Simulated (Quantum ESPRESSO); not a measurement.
# How a distortion at fixed volume moves the moments of MnSe

Aim: follow moments and order energies of MnSe with a distortion at fixed volume.

Program: Quantum ESPRESSO 7.5. Level of theory: PBE; plane waves with GBRV 1.5 PBE potentials, no spin-orbit coupling. Results are calculated unless marked as measured.

This is a report of a sequence of runs, with most program output left out.

The database entry behind the starting cell is an old determination (1938), so it need not match the best structure at ambient conditions.

## 1. Set-up

It takes space group F-43m (No. 216, cubic). The conventional cell has a = 5.820 Å, b = 5.820 Å, c = 5.820 Å, α = 90.00°, β = 90.00°, γ = 90.00°. Nearest to Mn lie 4 Se at 2.52 Å. Nearest to Se lie 4 Mn at 2.52 Å. Farther neighbours and most contacts between anions are not listed.

The cell comes from the Crystallography Open Database.

## 2. Factor along z 0.92, ferro +

Lengths along Cartesian z scale by the factor and those normal to it by its inverse root. Atoms keep their fractional places. Seeded atoms are those given a starting moment.

ASE passes magmoms on as starting_magnetization. pw.x reads values of 1 or more as Bohr magnetons; where all are smaller, it reads them as fractions of the valence charge.

Input file pw.py:

```python
from ase import Atoms
from ase.calculators.espresso import Espresso, EspressoProfile

atoms = Atoms(['Mn', 'Se'],
    cell=[[0.0, 3.03388472, 2.6772],
         [3.03388472, 0.0, 2.6772],
         [3.03388472, 3.03388472, 0.0]],
    scaled_positions=[[0.0, 0.0, 0.0],
         [0.25, 0.25, 0.25]],
    pbc=True,
    magmoms=[4.5, 0.0])
input_data = {
    'control': {'calculation': 'scf', 'prefix': 'pwscf', 'outdir': './tmp', 'disk_io': 'nowf', 'tprnfor': True, 'tstress': True},
    'system': {'ecutwfc': 40.0, 'ecutrho': 280.0, 'nbnd': 19, 'occupations': 'smearing', 'smearing': 'fd', 'degauss': 0.00999582, 'nspin': 2},
    'electrons': {'conv_thr': 4e-09, 'electron_maxstep': 150, 'mixing_beta': 0.3},
}
atoms.calc = Espresso(
    profile=EspressoProfile(command='mpirun -n 2 pw.x -nk 2', pseudo_dir='pseudo'),
    pseudopotentials={'Mn': 'mn_pbe_v1.5.uspp.F.UPF', 'Se': 'se_pbe_v1.uspp.F.UPF'},
    input_data=input_data,
    kpts=(6, 6, 6),
    koffset=(0, 0, 0))
atoms.get_potential_energy()
energy = atoms.calc.results['free_energy']
print(f'free energy: {energy:.6f} eV')
print('site moments (muB):', atoms.get_magnetic_moments().round(3))
```

Run with:

```bash
$ OMP_NUM_THREADS=1 python3 pw.py > pw.log
```

Run time: 20 s. Hardware: 2 MPI ranks of Arm Neoverse V1, shared host; peak memory 0.29 GiB.

Spin moment in the atom's sphere by atom:

| atom | spin moment in the atom's sphere (μB) |
| --- | --- |
| Mn1 | 4.18 |
| Se2 | 0.07 |

Read from the output:

| Quantity | Value |
| --- | --- |
| smearing term TS | 0.05114 eV |
| pressure | 1.740 GPa |
| magnetization | 4.829 μB |
| absolute magnetization | 4.829 μB |
| final state | ferromagnetic |

## 3. Factor along z 0.92, antiferro q=(0,0,1/2) +-

The wavevector q is in fractions of the reciprocal vectors of the crystal's primitive cell, as the cells of these inputs are built from it; moments change sign between cells as cos(2π q·R).

Input file pw.py:

```python
from ase import Atoms
from ase.calculators.espresso import Espresso, EspressoProfile

atoms = Atoms(['Mn', 'Mn', 'Se', 'Se'],
    cell=[[0.0, 3.03388472, 2.6772],
         [3.03388472, 0.0, 2.6772],
         [6.06776945, 6.06776945, 0.0]],
    scaled_positions=[[0.0, 0.0, 0.0],
         [0.0, 0.0, 0.5],
         [0.25, 0.25, 0.125],
         [0.25, 0.25, 0.625]],
    pbc=True,
    magmoms=[4.5, -4.5, 0.0, 0.0])
input_data = {
    'control': {'calculation': 'scf', 'prefix': 'pwscf', 'outdir': './tmp', 'disk_io': 'nowf', 'tprnfor': True, 'tstress': True},
    'system': {'ecutwfc': 40.0, 'ecutrho': 280.0, 'nbnd': 30, 'occupations': 'smearing', 'smearing': 'fd', 'degauss': 0.00999582, 'nspin': 2},
    'electrons': {'conv_thr': 8e-09, 'electron_maxstep': 150, 'mixing_beta': 0.3},
}
atoms.calc = Espresso(
    profile=EspressoProfile(command='mpirun -n 2 pw.x -nk 2', pseudo_dir='pseudo'),
    pseudopotentials={'Mn': 'mn_pbe_v1.5.uspp.F.UPF', 'Se': 'se_pbe_v1.uspp.F.UPF'},
    input_data=input_data,
    kpts=(6, 6, 3),
    koffset=(0, 0, 0))
atoms.get_potential_energy()
energy = atoms.calc.results['free_energy']
print(f'free energy: {energy:.6f} eV')
print('site moments (muB):', atoms.get_magnetic_moments().round(3))
```

Input file espresso.pwi:

```
&CONTROL
   calculation      = 'scf'
   tstress          = .true.
   tprnfor          = .true.
   outdir           = './tmp'
   prefix           = 'pwscf'
   disk_io          = 'nowf'
   pseudo_dir       = 'pseudo'
/
&SYSTEM
   nbnd             = 30
   ecutwfc          = 40.0
   ecutrho          = 280.0
   occupations      = 'smearing'
   degauss          = 0.00999582
   smearing         = 'fd'
   nspin            = 2
   starting_magnetization(1) = 4.5
   starting_magnetization(2) = -4.5
   starting_magnetization(3) = 0.0
   ntyp             = 3
   nat              = 4
   ibrav            = 0
/
&ELECTRONS
   electron_maxstep = 150
   conv_thr         = 8e-09
   mixing_beta      = 0.3
/
&IONS
/
&CELL
/
&FCP
/
&RISM
/
ATOMIC_SPECIES
Mn  54.938044 mn_pbe_v1.5.uspp.F.UPF
Mn1 54.938044 mn_pbe_v1.5.uspp.F.UPF
Se  78.971 se_pbe_v1.uspp.F.UPF

K_POINTS automatic
6 6 3  0 0 0

CELL_PARAMETERS angstrom
0.00000000000000 3.03388472000000 2.67720000000000
3.03388472000000 0.00000000000000 2.67720000000000
6.06776945000000 6.06776945000000 0.00000000000000

ATOMIC_POSITIONS angstrom
Mn  0.0000000000 0.0000000000 0.0000000000  
Mn1 3.0338847250 3.0338847250 0.0000000000  
Se  1.5169423612 1.5169423612 1.3386000000  
Se  4.5508270862 4.5508270862 1.3386000000
```

Run with:

```bash
$ OMP_NUM_THREADS=1 python3 pw.py > pw.log
```

It took 83 s on 2 MPI ranks; peak memory 0.5 GiB; 2.8 min of CPU time.

Spin moment in the atom's sphere by atom:

| atom | spin moment in the atom's sphere (μB) |
| --- | --- |
| Mn1 | 4.09 |
| Mn2 | -4.09 |
| Se3 | 0.04 |
| Se4 | -0.04 |

This step gave:

- smearing term TS: 0.02318 eV
- pressure: -0.0248 GPa
- magnetization: 0 μB
- absolute magnetization: 9.177 μB
- final state: antiferromagnetic

## 4. Factor along z 0.92, no spin polarisation

Input file pw.py:

```python
from ase import Atoms
from ase.calculators.espresso import Espresso, EspressoProfile

atoms = Atoms(['Mn', 'Se'],
    cell=[[0.0, 3.03388472, 2.6772],
         [3.03388472, 0.0, 2.6772],
         [3.03388472, 3.03388472, 0.0]],
    scaled_positions=[[0.0, 0.0, 0.0],
         [0.25, 0.25, 0.25]],
    pbc=True)
input_data = {
    'control': {'calculation': 'scf', 'prefix': 'pwscf', 'outdir': './tmp', 'disk_io': 'nowf', 'tprnfor': True, 'tstress': True},
    'system': {'ecutwfc': 40.0, 'ecutrho': 280.0, 'nbnd': 17, 'occupations': 'smearing', 'smearing': 'fd', 'degauss': 0.00999582},
    'electrons': {'conv_thr': 4e-09, 'electron_maxstep': 150, 'mixing_beta': 0.3},
}
atoms.calc = Espresso(
    profile=EspressoProfile(command='mpirun -n 2 pw.x -nk 2', pseudo_dir='pseudo'),
    pseudopotentials={'Mn': 'mn_pbe_v1.5.uspp.F.UPF', 'Se': 'se_pbe_v1.uspp.F.UPF'},
    input_data=input_data,
    kpts=(6, 6, 6),
    koffset=(0, 0, 0))
atoms.get_potential_energy()
energy = atoms.calc.results['free_energy']
print(f'free energy: {energy:.6f} eV')
```

Run with:

```bash
$ OMP_NUM_THREADS=1 python3 pw.py > pw.log
```

Wall time 12 s (2 MPI ranks); peak memory 0.26 GiB; 23 s of CPU time.

Numbers from this step:

```yaml
smearing_term_ts: 0.2948 eV
pressure: -14.67 GPa
final_state: non-magnetic (no spin polarisation)
```

## 5. Factor along z 1.08, ferro +

Input file pw.py:

```python
from ase import Atoms
from ase.calculators.espresso import Espresso, EspressoProfile

atoms = Atoms(['Mn', 'Se'],
    cell=[[0.0, 2.80014881, 3.1428],
         [2.80014881, 0.0, 3.1428],
         [2.80014881, 2.80014881, 0.0]],
    scaled_positions=[[0.0, 0.0, 0.0],
         [0.25, 0.25, 0.25]],
    pbc=True,
    magmoms=[4.5, 0.0])
input_data = {
    'control': {'calculation': 'scf', 'prefix': 'pwscf', 'outdir': './tmp', 'disk_io': 'nowf', 'tprnfor': True, 'tstress': True},
    'system': {'ecutwfc': 40.0, 'ecutrho': 280.0, 'nbnd': 19, 'occupations': 'smearing', 'smearing': 'fd', 'degauss': 0.00999582, 'nspin': 2},
    'electrons': {'conv_thr': 4e-09, 'electron_maxstep': 150, 'mixing_beta': 0.3},
}
atoms.calc = Espresso(
    profile=EspressoProfile(command='mpirun -n 2 pw.x -nk 2', pseudo_dir='pseudo'),
    pseudopotentials={'Mn': 'mn_pbe_v1.5.uspp.F.UPF', 'Se': 'se_pbe_v1.uspp.F.UPF'},
    input_data=input_data,
    kpts=(6, 6, 6),
    koffset=(0, 0, 0))
atoms.get_potential_energy()
energy = atoms.calc.results['free_energy']
print(f'free energy: {energy:.6f} eV')
print('site moments (muB):', atoms.get_magnetic_moments().round(3))
```

Run with:

```bash
$ OMP_NUM_THREADS=1 python3 pw.py > pw.log
```

The job ended after 22 s (2 MPI ranks; peak memory 0.31 GiB; 43 s of CPU time).

Numbers from this step:

```
smearing term TS       : 0.05173 eV
pressure               : 1.783 GPa
magnetization          : 4.825 μB
absolute magnetization : 4.825 μB
final state            : ferromagnetic
largest moment         : 4.174 μB
```

## 6. A faulty input

As a test, an input with a fault in it is run.

Input file pw.in:

```
&CONTROL
  calculation = 'scf'
  prefix = 'pwscf'
  outdir = './tmp'
  pseudo_dir = './pseudo'
  disk_io = 'nowf'
  tprnfor = .true.
  tstress = .true.
/
&SYSTEM
  ibrav = 0
  nat = 2
  ntyp = 2
  ecutwfc = 40
  ecutrho = 280
  nbnd = 19
  occupations = 'smearing'
  smearing = 'fd'
  degauss = 0.5
  nspin = 2
  starting_magnetization(1) = 0.3
  starting_magnetization(2) = 0
/
&ELECTRONS
  conv_thr = 4d-09
  electron_maxstep = 100
  mixing_beta = 0.3
/
ATOMIC_SPECIES
Mn     54.9380 mn_pbe_v1.5.uspp.F.UPF
Se     78.9710 se_pbe_v1.uspp.F.UPF
CELL_PARAMETERS angstrom
   0.0000000000    2.9100000000    2.9100000000
   2.9100000000    0.0000000000    2.9100000000
   2.9100000000    2.9100000000    0.0000000000
ATOMIC_POSITIONS crystal
Mn      0.0000000000    0.0000000000    0.0000000000
Se      0.2500000000    0.2500000000    0.2500000000
K_POINTS automatic
6 6 6 0 0 0
```

Run with:

```bash
$ OMP_NUM_THREADS=1 mpirun -n 2 pw.x -nk 2 -in pw.in > pw.out
```

Wall time 15 s (2 MPI ranks); peak memory 0.22 GiB; 30 s of CPU time.

The run converged, but its input is faulty, so its numbers are not to be trusted.

The fault in the input: a smearing width of 0.5 Ry, which is 6.8 eV.

The two runs compared:

| quantity | this run | same start on sound input | difference |
| --- | --- | --- | --- |
| largest moment (μB) | 0 | 4.1610 | -4.16 |
| magnetization (μB) | 0 | 4.812 | -4.81 |
| absolute magnetization (μB) | 0 | 4.812 | -4.81 |

The two runs differ clearly in the largest moment: 0 μB against 4.16 μB.

## 7. The series

The runs not shown differ from these in the moved quantity alone.

States, by row:

| tetragonal | ferro + | antiferro q=(0,0,1/2) +- | no spin polarisation |
| --- | --- | --- | --- |
| 0.92 | ferromagnetic | antiferromagnetic | non-magnetic |
| 0.96 | ferromagnetic | antiferromagnetic | non-magnetic |
| 1 | ferromagnetic | antiferromagnetic | non-magnetic |
| 1.04 | ferromagnetic | antiferromagnetic | non-magnetic |
| 1.08 | ferromagnetic | antiferromagnetic | non-magnetic |

Table of largest site moment by tetragonal:

| tetragonal (factor) | ferro + (μB) | antiferro q=(0,0,1/2) +- (μB) |
| --- | --- | --- |
| 0.9200 | 4.18 | 4.09 |
| 0.9600 | 4.17 | 4.08 |
| 1.0000 | 4.16 | 4.07 |
| 1.0400 | 4.16 | 4.08 |
| 1.0800 | 4.17 | 4.08 |

Table of energy less that of the parallel start by tetragonal; values in meV a seeded atom:

| tetragonal (factor) | antiferro q=(0,0,1/2) +- | no spin polarisation |
| --- | --- | --- |
| 0.9200 | -169 | 1690 |
| 0.9600 | -173 | 1655 |
| 1.0000 | -174 | 1645 |
| 1.0400 | -173 | 1653 |
| 1.0800 | -171 | 1675 |

Table of energy over the lowest by tetragonal; values in meV an atom:

| tetragonal (factor) | ferro + | antiferro q=(0,0,1/2) +- | no spin polarisation |
| --- | --- | --- | --- |
| 0.9200 | 95.9 | 11.3 | 941 |
| 0.9600 | 89.4 | 2.81 | 917 |
| 1.0000 | 87.1 | 0 | 909 |
| 1.0400 | 89.8 | 3.07 | 916 |
| 1.0800 | 98.3 | 12.6 | 936 |

## 8. Outcome

```json
{
 "moment, parallel start": "4.16 to 4.18 μB",
 "states met from these starts": "antiferromagnetic and ferromagnetic"
}
```

**Reading.** The net moment of the cell goes from 4.83 to 4.83 μB. The largest moment of the start antiferro q=(0,0,1/2) +- lies between 4.07 and 4.09 μB. The start antiferro q=(0,0,1/2) +- lies under the parallel one at every finished point, by 169 to 174 meV a seeded atom. Energies are free energies at an electronic temperature of 1580 K, which lowers moments and differences where the moments are itinerant.

[Logs and program files are shortened in this print: banners, set-up blocks, solver, clock and traceback lines can be left out without a mark of their own.]

[Logs are printed without paths, hosts, clocks, repeated set-up lines and the standing remarks that a program may print on its own settings, such as how far it seeks lower states.]

[Hosts, paths, dates, database ids (printed as entryN), source tags and the programs' standing remarks are cut or masked in the printed files.]

[Where a cell is said to come from a database of computed structures, the database is the Materials Project.]
